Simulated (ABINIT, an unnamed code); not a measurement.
# Quasiparticle gap of Ca3BiN (Pm-3m) in ABINIT, part 3 of 3

How does a plane-wave GW calculation on Ca3BiN (Pm-3m) run from the first input to the gap?

ABINIT 10.8.3; LDA and many-body steps on it, plane waves. Known limits of the many-body steps: not at the basis limit; exchange with frozen shells missing; screening runs away on this mesh; no spin-orbit coupling; coarse k mesh.

So far. Step 4 (Empty states on the mesh, 2×2×2 mesh, 90 bands): On this mesh the gap is 0.337 eV. Step 5 (Screening, 2×2×2 mesh, 82 bands, screening to 98 eV): Local fields lower ε∞ by 16 %. The value itself is an artefact of the mesh, where one narrow direct gap carries too much weight.

## 6. Self-energy, 2×2×2 mesh, 82 bands, screening to 98 eV

The self-energy is evaluated for the states that the input lists, and the levels follow from it, in one-shot runs by the linearised quasiparticle equation.

This step: G0W0 on LDA, plane waves, norm-conserving pseudopotentials.

The input, run.abi:

```
acell 3*1.0 Angstrom
rprim 
  4.888400000000 0.000000000000 0.000000000000
  0.000000000000 4.888400000000 0.000000000000
  0.000000000000 0.000000000000 4.888400000000
ntypat 3
znucl 20 83 7
natom 5
typat 1 1 1 2 3
xred 
  0.000000000000 0.500000000000 0.500000000000
  0.500000000000 0.000000000000 0.500000000000
  0.500000000000 0.500000000000 0.000000000000
  0.000000000000 0.000000000000 0.000000000000
  0.500000000000 0.500000000000 0.500000000000
pp_dirpath "pseudos"
pseudos "Ca.upf, Bi.upf, N.upf"
ecut 36
ngkpt 2 2 2
nshiftk 1
shiftk 0 0 0
kptopt 1
chksymbreak 0
istwfk *1
occopt 1
irdwfk 1
optdriver 4
nband 82
gwcalctyp 0
ecutsigx 36
symsigma 1
nkptgw 1
kptgw 
  0.0000000000 0.0000000000 0.0000000000
bdgw 
  23 27
ecuteps 3.6
irdscr 1
ppmodel 1
indata_prefix "in"
outdata_prefix "out"
tmpdata_prefix "tmp"
```

Launch:

```sh
$ OMP_NUM_THREADS=1 mpirun -n 4 abinit run.abi > log
```

Numbers of over 12 decimals in the logs are rounded to 6 here.

Output:

```text
.Version 10.8.3 of ABINIT. v10.8.2 released Aug 2026.

 Symmetries : space group Pm -3 m (#221); Bravais cP (primitive cubic)
[... echo of the input left out ...]
== DATASET  1 ==================================================================
-   mpi_nproc: 4, omp_nthreads: 1 (-1 if OMP is not activated)

--- !DatasetInfo
iteration_state: {dtset: 1, }
dimensions: {natom: 5, nkpt: 4, mband: 82, nsppol: 1, nspinor: 1, nspden: 1, mpw: 8217, }
cutoff_energies: {ecut:  36.0, pawecutdg:  -1.0, }
electrons: {nelect:   5.00000000E+01, charge:   0.00000000E+00, occopt:   1.00000000E+00, tsmear:   1.00000000E-02, }

 SIGMA: Calculation of the GW corrections

 Based on a program developped by R.W. Godby, V. Olevano, G. Onida, and L. Reining.
 Incorporated in ABINIT by V. Olevano, G.-M. Rignanese, and M. Torrent.
.Using double precision arithmetic ; gwpc =  8

[... cell and pseudopotentials left out ...]
--------------------------------------------------------------------------------

 ==== K-mesh for the wavefunctions ====
 Number of points in the irreducible wedge :     4
[... list of points left out ...]
 Together with 48 symmetry operations and time-reversal symmetry
 yields     8 points in the full Brillouin Zone.

 ==== Q-mesh for screening function ====
 Number of points in the irreducible wedge :     4
[... list of points left out ...]
 Together with 48 symmetry operations and time-reversal symmetry
 yields     8 points in the full Brillouin Zone.

 vcoul_init : cutoff-mode = AUXILIARY_FUNCTION
 q-points for optical limit:   1
     1)      0.000010    0.000020    0.000030
 setmesh: FFT mesh size selected  =    50x   50x   50
          total number of points  =       125000

 Number of electrons calculated from density =   50.0000; Expected =   50.0000
 average of density, n =  0.063427
 r_s =    1.5555
 omega_plasma =   24.2936 [eV]

 === KS Band Gaps ===
  >>>> For spin  1
   Minimum direct gap =   0.3368 [eV], located at k-point      :   0.0000  0.0000  0.0000
   Fundamental gap    =   0.3368 [eV], Top of valence bands at :   0.0000  0.0000  0.0000
                                       Bottom of conduction at :   0.0000  0.0000  0.0000
 SIGMA fundamental parameters:
 PLASMON POLE MODEL  1
 number of plane-waves for SigmaX                 8217
 number of plane-waves for SigmaC and W            251
 number of plane-waves for wavefunctions          8217
 number of bands                                    82
 number of independent spin polarizations            1
 number of spinorial components                      1
 number of k-points in IBZ                           4
 number of q-points in IBZ                           4
 number of symmetry operations                      48
 number of k-points in BZ                            8
 number of q-points in BZ                            8
 number of frequencies for dSigma/dE                 9
 frequency step for dSigma/dE [eV]                0.25
 number of omega for Sigma on real axis              0
 max omega for Sigma on real axis  [eV]           0.00
 zcut for avoiding poles [eV]                     0.10

 EPSILON^-1 parameters (SCR file):
 dimension of the eps^-1 matrix on file            251
 dimension of the eps^-1 matrix used               251
 number of plane-waves for wavefunctions          8217
 number of bands                                    82
 number of q-points in IBZ                           4
 number of frequencies                               2
 number of real frequencies                          1
 number of imag frequencies                          1

 matrix elements of self-energy operator (all in [eV])

 Perturbative Calculation

--- !SelfEnergy_ee
iteration_state: {dtset: 1, }
kpoint     : [   0.000,    0.000,    0.000, ]
spin       : 1
KS_gap     :    0.337
QP_gap     :    1.135
Delta_QP_KS:    0.799
data: !SigmaeeData |
     Band     E0 <VxcDFT>   SigX SigC(E0)      Z dSigC/dE  Sig(E)    E-E0       E
       23   6.020 -13.609 -16.157   2.867   0.778  -0.285 -13.361   0.248   6.268
       24   6.020 -13.609 -16.157   2.867   0.778  -0.285 -13.361   0.248   6.268
       25   6.020 -13.609 -16.157   2.867   0.778  -0.285 -13.361   0.248   6.268
       26   6.357 -10.000  -4.814  -3.881   0.803  -0.246  -8.953   1.047   7.403
       27   6.357 -10.000  -4.814  -3.881   0.803  -0.246  -8.953   1.047   7.403

== END DATASET(S) ==============================================================
================================================================================

 -outvars: echo values of variables after computation  --------
           etotal      0.0000000000E+00
            nband          82
             nkpt           4
          spgroup         221
 [... the other variables as echoed above ...]

 Calculation completed.
```

Numbers from this step:

```yaml
g0w0_gap_on_the_points_computed: 1.135 eV
starting_gap_on_the_mesh: 0.3369 eV
k_of_the_valence_top: 0, 0, 0
k_of_the_conduction_bottom: 0, 0, 0
z_at_the_valence_top: 0.778
z_at_the_conduction_bottom: 0.803
least_direct_g0w0_gap_on_the_computed_points: 1.135 eV
```

The gap on the mesh goes from 0.34 eV to 1.13 eV, a correction of +0.80 eV.

Limits: finite bands, cutoff and mesh; model gap, bands may invert with spin-orbit coupling; exchange with frozen shells missing; no spin-orbit coupling; coarse k mesh. v1 is the top filled band, c1 the lowest empty one. The levels before and after the correction (eV, zero at the valence-band top of each column):

|  | conduction bottom | valence top |
| --- | --- | --- |
| Kohn-Sham | 0.34 | 0.00 |
| G0W0 | 1.14 | 0.00 |

|  | level | energy (eV) |
| --- | --- | --- |
| Kohn-Sham | Γ v3-v1 | 0.000 |
| Kohn-Sham | Γ c1-c2 | 0.337 |
| G0W0 | Γ v3-v1 | 0.000 |
| G0W0 | Γ c1-c2 | 1.135 |

## 8. Results

```json
{
 "LDA gap": "0.34 eV, direct",
 "G0W0 gap on the mesh": "1.13 eV",
 "GW settings": "2×2×2 mesh, 82 bands, screening to 98 eV, Godby-Needs plasmon pole",
 "known limits": "not at the basis limit; exchange with frozen shells missing; screening runs away on this mesh; no spin-orbit coupling; coarse k mesh"
}
```

**Reading.** G0W0 moves the gap on the mesh from 0.34 eV to 1.13 eV (+0.80 eV), with Z of 0.78 and 0.80 at the edges. Local fields lower the RPA ε∞ on this mesh from 366.86 to 309.52; a Γ-centred mesh this coarse tends to raise both, most where the direct gap is narrow, while a short band sum lowers them. Only 1 of the mesh's irreducible points was corrected, so a valley elsewhere could overtake. The dearest step here is «bands along the symmetry lines». Bands and cutoff are finite, so the gap is not at the basis limit. The miss can reach some tenths of an eV and take either sign; the mesh is an error of its own. In the G0W0 run levels were corrected at 1 k point alone, so a gap called «on the mesh» is the least over those, and an edge elsewhere would be missed. The 2×2×2 mesh is coarse for this cell, which bears on the long-range parts of exchange and screening. Where an edge is built on 6p states of lead, bismuth or thallium, scalar-relativistic gaps usually stand too wide, by a few tenths to over one eV. The norm-conserving file of at least one element keeps a d shell over frozen s and p shells of the same row. Exchange with those shells is missing from the self-energy, an error of 0.3 to 0.9 eV in cases checked, whose sign depends on which edge lies on those atoms. On this mesh the RPA ε∞ passes 90, more than nearly any semiconductor shows; a coarse mesh does this where one point with a narrow direct gap carries much weight. The screening is then too strong, and the G0W0 gap should not be taken as the material's. The many-body steps are scalar-relativistic: spin-orbit coupling is not in them.

[Paths, hosts, dates, memory and timing lines, banners, echoed tables and standing remarks are left out of the program output.]

[Logs are printed without paths, hosts, clocks, repeated set-up lines and the standing remarks that a program may print on its own settings, such as how far it seeks lower states.]

[Runs of the session that timed out or met a known fault of the program may be left out.]

[Hosts, paths, dates, database ids (printed as entryN), source tags and the programs' standing remarks are cut or masked in the printed files.]

[G0W0 gaps are taken among the corrected bands and points alone; a level outside them can change the order at an edge.]

[Where the unnamed code stands beside ABINIT at settings called matched, ABINIT's density can come from a denser mesh and the files from another edition; pairs whose starting gaps differed by over 0.03 eV were left out, so agreement reads better than it is.]
